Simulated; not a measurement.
## Lu2CCl2 (layers cut from the bulk crystal): G0W0 under other settings

Aim: change settings of a G0W0 run on Lu2CCl2 (layers cut from the bulk crystal) and see what moves.

Calculated with an electronic-structure code; G0W0 on PBEsol, plane waves, PAW.

Most raw output is cut from this account.

In doubt: one-shot GW on d or f shells is unsure, so the values of those runs are not to be relied on; GW ran without a cut-off Coulomb interaction for the vacuum (step 4), so the values of those runs are not to be relied on.

## 1. Set-up

The cell holds 5 atoms: 2 Cl, 2 Lu and 1 C. Cell: a = 3.531 Å, b = 3.531 Å, c = 35.200 Å, α = 90.0°, β = 90.0°, γ = 120.0°. It derives from Lu2CCl2. Vacuum lies along c.

The structure was relaxed with PBEsol-D3(BJ). The runs that relaxed it are not among those shown. Spin-orbit coupling is left out unless a step names it. The default PAW set here is soft_2. Its files were made with PBE. The Coulomb interaction is cut off across the vacuum.

## 2. The base run: 3×3×1 mesh, 210 empty bands, screening to 39 eV

Now the one-shot GW correction: screening in the RPA, then the self-energy of the levels asked for.

File input.yaml:

```yaml
crystal:
  lattice:
    - [3.5308224587, 0.0, 0.0]
    - [-1.7654112294, 3.0577819455, 0.0]
    - [0.0, 0.0, 35.2]
  atoms:
    - { symbol: Cl, position: [0.2762067727, 0.7237932273, 0.4147911811] }
    - { symbol: Lu, position: [0.9428734393, 0.0571265607, 0.4635571155] }
    - { symbol: C, position: [0.609540106, 0.390459894, 0.5] }
    - { symbol: Lu, position: [0.2762067727, 0.7237932273, 0.5364428845] }
    - { symbol: Cl, position: [0.9428734393, 0.0571265607, 0.5852088189] }
  periodic: [true, true, false]
kpoints:
  mp_grid: { grid: [3, 3, 1] }
hamiltonian:
  xc: pbesol
scf:
  occupations: { method: fixed }
gw:
  n_empty_bands: 210
  ecut_chi: 39.0
  qp_bands: [v2, c2]
  qp_kpoints: band_edges
  screening: { model: contour_deformation }
```

Command:

```bash
dft run input.yaml --threads 4 --pin off --max-ram 17510MiB --backend cpu --events-out ev --progress --plain --runs-dir out
```

Elapsed: 16 s, on 4 threads of Arm Neoverse V2, shared host; peak memory 1.2 GiB; 61 s of CPU time.

This step gave:

| Item | Value |
| --- | --- |
| bands summed | 244 |
| plane waves in the screening matrix | 197 |
| q-points in the mesh | 9 |
| G0W0 gap on the mesh | 1.643 eV |
| k of the valence top | 0, 0, 0 |
| k of the conduction bottom | 0, 0.3333, 0 |
| starting gap on the mesh | 1.136 eV |
| Z at the valence top | 0.6790 |
| Z at the conduction bottom | 0.6980 |
| least direct G0W0 gap on the computed points | 1.768 eV |

The gap on the mesh goes from 1.14 eV to 1.64 eV, a correction of +0.51 eV. Between the two edge states, bare exchange in place of the xc potential would open the gap by 7.24 eV, and correlation takes back 6.73 eV.

## 3. Variant: taller cell

The cell differs from the one that the last finished run ended in (c 35.200 → 47.200 Å).

File input.yaml:

```yaml
crystal:
  lattice:
    - [3.5308224587, 0.0, 0.0]
    - [-1.7654112294, 3.0577819455, 0.0]
    - [0.0, 0.0, 47.2]
  atoms:
    - { symbol: Cl, position: [0.2762067727, 0.7237932273, 0.4364544402] }
    - { symbol: Lu, position: [0.9428734393, 0.0571265607, 0.4728222556] }
    - { symbol: C, position: [0.609540106, 0.390459894, 0.5] }
    - { symbol: Lu, position: [0.2762067727, 0.7237932273, 0.5271777444] }
    - { symbol: Cl, position: [0.9428734393, 0.0571265607, 0.5635455598] }
  periodic: [true, true, false]
kpoints:
  mp_grid: { grid: [3, 3, 1] }
hamiltonian:
  xc: pbesol
scf:
  occupations: { method: fixed }
gw:
  n_empty_bands: 281
  ecut_chi: 39.0
  qp_bands: [v2, c2]
  qp_kpoints: band_edges
  screening: { model: contour_deformation }
```

Elapsed: 24 s, on 4 threads; peak memory 1.7 GiB.

The G0W0 gap on the mesh is 1.642 eV.

Against the base:

| setting | base | variant |
| --- | --- | --- |
| empty bands | 210 | 281 |
| cell height (Å) | 35.2 | 47.2 |

| quantity | variant | base |
| --- | --- | --- |
| starting gap on the mesh | 1.136 | 1.136 |
| G0W0 gap on the mesh | 1.642 | 1.643 |
| least direct G0W0 gap on the computed points | 1.767 | 1.768 |
| Z at the valence top | 0.679 | 0.679 |
| Z at the conduction bottom | 0.698 | 0.698 |

## 4. Variant: repeated sheets, Coulomb interaction not cut

The cell differs from the one that the last finished run ended in (c 47.200 → 30.000 Å).

File input.yaml:

```yaml
crystal:
  lattice:
    - [3.5308224587, 0.0, 0.0]
    - [-1.7654112294, 3.0577819455, 0.0]
    - [0.0, 0.0, 30.0]
  atoms:
    - { symbol: Cl, position: [0.2762067727, 0.7237932273, 0.4000216525] }
    - { symbol: Lu, position: [0.9428734393, 0.0571265607, 0.4572403489] }
    - { symbol: C, position: [0.609540106, 0.390459894, 0.5] }
    - { symbol: Lu, position: [0.2762067727, 0.7237932273, 0.5427596511] }
    - { symbol: Cl, position: [0.9428734393, 0.0571265607, 0.5999783475] }
  periodic: [true, true, true]
kpoints:
  mp_grid: { grid: [3, 3, 1] }
hamiltonian:
  xc: pbesol
scf:
  occupations: { method: fixed }
gw:
  n_empty_bands: 179
  ecut_chi: 39.0
  qp_bands: [v2, c2]
  qp_kpoints: band_edges
  screening: { model: contour_deformation }
```

The job ended after 9.3 s (4 threads; peak memory 0.94 GiB).

Against the base:

| setting | base | variant |
| --- | --- | --- |
| empty bands | 210 | 179 |
| cell height (Å) | 35.2 | 30.0 |
| Coulomb cut-off | across the vacuum | none |

| quantity | variant | base |
| --- | --- | --- |
| starting gap on the mesh | 1.136 | 1.136 |
| G0W0 gap on the mesh | 1.674 | 1.643 |
| least direct G0W0 gap on the computed points | 1.781 | 1.768 |
| Z at the valence top | 0.683 | 0.679 |
| Z at the conduction bottom | 0.702 | 0.698 |

## 5. Outcome

```
base                                         : 1.64 eV, 16 s
taller cell                                  : 1.64 eV, 24 s
repeated sheets, Coulomb interaction not cut : 1.67 eV, 9.3 s
```

In words: Taller cell: the gap moves by −0.001 eV. The variant differs from the base in empty bands and cell height together, so the change can't be laid to one of them. Repeated sheets, Coulomb interaction not cut: the gap moves by +0.03 eV; such settings are too crude to quote. The variant differs from the base in empty bands, cell height and Coulomb cut-off together, so the change can't be laid to one of them. All runs here use a coarse mesh and modest cutoffs; they test settings and are not final values. Mesh or cutoff lie under what a gap needs, so these runs test behaviour and cost; their gaps are not to be quoted. The mesh in the plane is coarse for a sheet; gap and any exciton binding can still move on denser ones. The many-body steps are scalar-relativistic: spin-orbit coupling is not in them.

[Paths, hosts, dates, memory and timing lines, banners, echoed tables and standing remarks are left out of the program output.]

[Logs are printed without paths, hosts, clocks, repeated set-up lines and the standing remarks that a program may print on its own settings, such as how far it seeks lower states.]

[Runs of the session that timed out or met a known fault of the program may be left out.]

[Cells called generated may have been cut or substituted from an entry of the Crystallography Open Database or the Materials Project.]

[Hosts, paths, dates, database ids (printed as entryN), source tags and the programs' standing remarks are cut or masked in the printed files.]
